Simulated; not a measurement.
# MgHClO (model structure) sheet: optical absorption, part 2 of 3

Aim: how much light one layer of MgHClO (model structure) absorbs, and at which energies. The cell was made here by substitution or stacking, whether or not such a phase is known.

DFT, PBE, plane-wave PAW, default files, scalar-relativistic, independent-particle optical response without local fields.

So far: Starting point; Relaxation.

### 3. Ground state and bands

The self-consistent density comes first; it also tells whether there is a gap, which decides the occupations and the need for a Drude term.

This step: DFT, PBE, plane-wave PAW, default files, scalar-relativistic, ground state.

The input, input.yaml:

```yaml
crystal:
  lattice:
    - [3.4173143825, 0.0, 0.0]
    - [1.7086571912, 2.959481068, 0.0]
    - [0.0, 0.0, 30.6349886327]
  atoms:
    - { symbol: Cl, position: [0.3333333333, 0.3333333333, 0.2636396766] }
    - { symbol: Mg, position: [0.0, 0.0, 0.311603802] }
    - { symbol: O, position: [0.6666666667, 0.6666666667, 0.3435177995] }
    - { symbol: H, position: [0.6666666667, 0.6666666667, 0.3751314104] }
  periodic: [true, true, false]
kpoints:
  mp_grid: { grid: [9, 9, 1] }
  band_path:
    path:
      - [0.0, 0.0, 0.0]
      - [0.0, -0.5, 0.0]
      - [0.33333333, -0.33333333, 0.0]
      - [0.0, 0.0, 0.0]
    npoints: 20
scf:
  occupations: { method: fermi_dirac, width: 0.05 }
  n_extra_bands: 8
hamiltonian:
  xc: pbe
  pseudopotentials: { kind: paw }
output:
  forces: true
  stress: true
  populations: true
  write_bands: true
```

Command:

```
dft run input.yaml --threads 4 --pin off --max-ram 8192MiB --backend cpu --events-out ev --progress --plain --runs-dir out
```

Numbers of over 12 decimals in the logs are rounded to 6 here.

Log:

```text
[...]
Crystal: 4 atoms, lattice volume = 309.826 Å³
Basis set: ecut = 420 eV, 6079 PW (Γ), exchange–correlation on 48×48×432 points (8 copies of the dense FFT grid, shifted against one another)
Bands: 20, of which v1, the nominal top of the filled ones, is band 12 counted from 1 (11 counted from 0)
Symmetry: 6 space group operations
[...]
k-points: 12 of 81 (time reversal used)
[...]
SCF iter   1: F=—  HF=-3590.987240 eV  |F-HF|=—  |Δ(HF+E_count)|=         —  Δρ=1.29e-3  dr2=6.27e-3  ethr=1.77e-3  ⟨swp⟩=10.8  Hψ=1778  notcnv=0  defer=10
[...]
SCF iter   7: F=-3590.987285 eV  HF=-3590.987285 eV  |F-HF|=2.16e-8  |Δ(HF+E_count)|=   1.38e-7  Δρ=2.66e-6  dr2=1.51e-8  ethr=4.17e-10  ⟨swp⟩=17.2  Hψ=1620  notcnv=0
SCF 1 converged in 7 iterations: F = -3590.987285 eV  dr2 = 1.51e-8
[...]
NSCF: frozen V_eff on 61 k-points
SCF converged after 7 iterations
Free energy (F): -3590.987285 eV
[...]
Internal energy: -3590.987285 eV  (E = F + TS)
E sigma→0 (E₀):  -3590.987285 eV
Fermi energy:    -4.513262 eV
[...]
--- Forces (eV/Å), atoms counted from 1 ---
  atom   1  Cl    -0.00000000     0.00000000    -0.00040599
  atom   2  Mg    -0.00000000     0.00000000    -0.00023540
  atom   3  O      0.00000000    -0.00000000     0.00466452
  atom   4  H     -0.00000000    -0.00000000    -0.00396686
  max |Σ_I F_I| component: 5.63e-5 eV/Å
--- 2D stress c σ (N/m, compression-positive) ---
       -0.016083      -0.000000      -0.000000
       -0.000000      -0.016083       0.000000
        0.000000       0.000000       0.000000
  P = ½ c Tr σ = -0.0161 N/m
--- Band table (eV; the first three rows and the last of 12) ---
  k-point 0: bands = [... 8 lower, -7.5173, -7.5173, -5.7108, -5.7108, -3.3707 (-3.3708°), -1.9643, -1.0901, 0.0337, ... 4 higher]
  k-point 1: bands = [... 8 lower, -7.5609, -7.2948, -6.1746, -5.7949, -3.1330 (-3.1331°), -1.7432, -0.8463, 0.2947, ... 4 higher]
  k-point 2: bands = [... 8 lower, -7.6693, -7.2087, -7.0362, -5.9953, -2.4983 (-2.4983°), -1.0982, -0.1679, 1.0104, ... 4 higher]
  k-point 11: bands = [... 8 lower, -8.8439, -7.8107, -7.7802, -6.6553, 1.0600, 2.0528 (2.0528°), 2.3470 (2.3470°), 3.0474 (3.0473°), ... 4 higher]
  ° read free of the cell's end (the report's vacuum.weakly_bound_levels)
--- Löwdin populations: 4 sites ---
  site symbol       q [e]
     0     Cl      7.6530
     1     Mg      8.4686
     2      O      7.0474
     3      H      0.6263
  spilling = 0.008532 (of n_electrons = 24.000000)
```

Wall time 7.8 s (4 threads of Arm Neoverse V2, shared host); peak memory 0.59 GiB.

Numbers from this step:

- free energy: -3590.9873 eV
- Fermi energy: -4.513 eV
- gap by band count: 2.340 eV
- electrons: 24
- symmetry operations: 6
- gap on the k-mesh: 2.340 eV
- gap on the path: 2.340 eV
- least direct gap on the path: 2.340 eV

There is a gap, 2.34 eV on the path, so no carriers' term is needed.

Electronic bands along the path, in eV, zero at the Fermi level; v1 is the highest filled band, c1 the lowest empty one:

```
  point     v4     v3     v2     v1    c1    c2    c3    c4
      Γ  -3.00  -3.00  -1.20  -1.20  1.14  2.55  3.42  4.55
halfway  -3.19  -2.90  -2.52  -1.54  2.23  3.64  4.57  5.75
      M  -4.05  -3.36  -2.29  -1.84  4.58  5.52  6.46  6.76
halfway  -4.01  -3.60  -2.43  -2.21  4.93  5.83  6.97  7.21
      K  -4.33  -3.30  -3.27  -2.14  5.57  6.57  6.86  7.56
halfway  -3.49  -2.96  -2.44  -1.85  2.56  4.00  4.94  6.13
      Γ  -3.00  -3.00  -1.20  -1.20  1.14  2.55  3.42  4.55
```

### 4. Spectrum

The spectrum is a sum over vertical transitions between filled and empty bands at the fixed density, so many empty bands are needed.

This step: DFT, PBE, plane-wave PAW, default files, scalar-relativistic, independent-particle optical response without local fields.

input.yaml, the sections that differ from step 3:

```yaml
kpoints:
  mp_grid: { grid: [9, 9, 1] }
scf:
  occupations: { method: fixed }
output:
  optics:
    e_range: [0, 12]
    de: 0.05
    sigma: 0.1
    nscf_kmesh: { grid: [18, 18, 1] }
    bands: { spectra_wanted_up_to: 12 }
# crystal, hamiltonian: as in step 3
```

Log:

```text
[...]
Crystal: 4 atoms, lattice volume = 309.826 Å³
Basis set: ecut = 420 eV, 6079 PW (Γ)
Bands: 16, of which v1, the nominal top of the filled ones, is band 12 counted from 1 (11 counted from 0)
Symmetry: 6 space group operations
[...]
k-points: 12 of 81 (time reversal used)
[...]
SCF iter   1: F=—  HF=-3590.987614 eV  |F-HF|=—  |Δ(HF+E_count)|=         —  Δρ=1.30e-3  dr2=6.46e-3  ethr=1.77e-3  ⟨swp⟩=6.2  Hψ=975  notcnv=0  defer=23
[...]
SCF iter  10: F=-3590.987330 eV  HF=-3590.987330 eV  |F-HF|=1.50e-11  |Δ(HF+E_count)|=  1.96e-11  Δρ=4.12e-8  dr2=4.24e-12  ethr=1.00e-12  ⟨swp⟩=14.4  Hψ=1220  notcnv=0
SCF 1 converged in 10 iterations: F = -3590.987330 eV  dr2 = 4.24e-12
[...]
output.optics: what the bands over the 46 summed would add to eps1, eps2 and the energy-loss function is held between a lower and an upper bound (8 Lanczos steps). eps1, eps2 and their loss function (loss_summed_bands) are given on every row as the summed bands alone make them. Along an axis, on a row where the two bounds hold the loss function to about 1 % of the greater of itself and 0.5 % of |1/eps|, its cell (loss_completed) is given, with the completed eps1 and eps2 that it is formed of (a cell that is left empty reads nan in the table and null in the record). The two bounds hold it so along every axis on all 241 rows up to 12.000 eV. [rest of the remark cut]
SCF converged after 10 iterations
Free energy (F): -3590.987330 eV
[...]
Internal energy: -3590.987330 eV  (E = F + TS)
E sigma→0 (E₀):  -3590.987330 eV
Fermi energy:    -5.710816 eV
[...]
--- Band table (eV; the first three rows and the last of 12) ---
  k-point 0: bands = [... 8 lower, -7.5172, -7.5172, -5.7108, -5.7108, -3.3690 (-3.3690°), -1.9886, -1.1054, 0.0186]
  k-point 1: bands = [... 8 lower, -7.5608, -7.2948, -6.1746, -5.7949, -3.1313 (-3.1313°), -1.7680, -0.8618, 0.2799]
  k-point 2: bands = [... 8 lower, -7.6693, -7.2088, -7.0362, -5.9953, -2.4965 (-2.4965°), -1.1236, -0.1837, 0.9961]
  k-point 11: bands = [... 8 lower, -8.8438, -7.8107, -7.7803, -6.6553, 1.0611, 2.0534 (2.0534°), 2.3496, 3.0475]
  ° read free of the cell's end (the report's vacuum.weakly_bound_levels)
```

The job ended after 51 s (4 threads; peak memory 1.2 GiB).

This step gave:

| Quantity | Value |
| --- | --- |
| static polarisability along x | 0.8954 Å |
| onset (0.5 % absorbance, or the direct gap if higher) | 4.072 eV |
| strongest absorbance peak | 11.47 eV |
| peak absorbance | 16.21 % |
| least direct gap on the mesh | 2.342 eV |
| bands summed | 46 |
| spectra valid up to | 17.00 eV |
| program's estimate of the k-sum error in Im epsilon | 0.07 % |
| electrons in the f-sum | 9.646 |

The absorbance of the free sheet, E ∥ x or y has structure finer than the step of the table below, so its rows give means over 0.25 eV, whole bins alone (the curve runs from 0 to 12 eV). Peaks (eV: height): 9.350: 13.4, 9.900: 12.7, 10.800: 11.6, 11.450: 16.2.

The absorbance of the free sheet, E ∥ x or y by photon energy; means over each step:

```
photon energy (eV)  absorbance of the free sheet, E ∥ x or y (%)
              2.00                                        3.7e-5
              2.25                                        0.0355
              2.50                                         0.143
              2.75                                         0.115
              3.00                                        0.0912
              3.25                                        0.0786
              3.50                                        0.0730
              3.75                                        0.0909
              4.00                                         0.302
              4.25                                         0.823
              4.50                                         0.756
              4.75                                         0.738
              5.00                                         0.659
              5.25                                         0.599
              5.50                                         0.672
              5.75                                         0.795
              6.00                                         0.830
              6.25                                         0.918
              6.50                                          1.26
              6.75                                          1.24
              7.00                                          1.61
              7.25                                          1.64
              7.50                                          2.55
              7.75                                          2.80
              8.00                                          3.47
              8.25                                          5.52
              8.50                                          8.81
              8.75                                          10.6
              9.00                                          10.3
              9.25                                          12.4
              9.50                                          11.6
              9.75                                          11.0
             10.00                                          11.8
             10.25                                          10.2
             10.50                                          8.66
             10.75                                          10.8
             11.00                                          9.49
             11.25                                          11.5
             11.50                                          15.6
             11.75                                          12.1
```

The Im polarisability per area, E ∥ x or y has structure finer than the step of the table below, so its rows give means over 0.25 eV, whole bins alone (the curve runs from 0 to 12 eV). Peaks (eV: height): 8.750: 2.27, 9.350: 2.61, 9.900: 2.31, 10.800: 1.92, 11.450: 2.67.

Im polarisability per area, E ∥ x or y against photon energy; means over each step:

```
photon energy (eV)  Im polarisability per area, E ∥ x or y (Å)
              2.00                                      2.8e-5
              2.25                                      0.0240
              2.50                                      0.0900
              2.75                                      0.0658
              3.00                                      0.0479
              3.25                                      0.0381
              3.50                                      0.0328
              3.75                                      0.0381
              4.00                                       0.118
              4.25                                       0.307
              4.50                                       0.266
              4.75                                       0.246
              5.00                                       0.209
              5.25                                       0.180
              5.50                                       0.193
              5.75                                       0.219
              6.00                                       0.219
              6.25                                       0.233
              6.50                                       0.309
              6.75                                       0.292
              7.00                                       0.368
              7.25                                       0.362
              7.50                                       0.548
              7.75                                       0.586
              8.00                                       0.708
              8.25                                        1.12
              8.50                                        1.79
              8.75                                        2.15
              9.00                                        2.01
              9.25                                        2.43
              9.50                                        2.18
              9.75                                        2.00
             10.00                                        2.12
             10.25                                        1.76
             10.50                                        1.42
             10.75                                        1.78
             11.00                                        1.50
             11.25                                        1.84
             11.50                                        2.55
             11.75                                        1.86
```

The Re polarisability per area, E ∥ x or y by photon energy:

```
photon energy (eV)  Re polarisability per area, E ∥ x or y (Å)
               0.0                                       0.895
               0.5                                       0.899
               1.0                                       0.909
               1.5                                       0.928
               2.0                                       0.964
               2.5                                       0.980
               3.0                                       0.979
               3.5                                        1.05
               4.0                                        1.26
               4.5                                        1.06
               5.0                                        1.05
               5.5                                        1.15
               6.0                                        1.21
               6.5                                        1.32
               7.0                                        1.48
               7.5                                        1.74
               8.0                                        2.01
               8.5                                        1.97
               9.0                                        1.30
               9.5                                       0.363
              10.0                                      0.0922
              10.5                                       0.247
              11.0                                      0.0702
              11.5                                      -0.234
              12.0                                      -0.675
```

[end of part 2 of 3]

[Logs are printed without paths, hosts, clocks, repeated set-up lines and the standing remarks that a program may print on its own settings, such as how far it seeks lower states.]

[Hosts, paths, dates, database ids (printed as entryN), source tags and the programs' standing remarks are cut or masked in the printed files.]
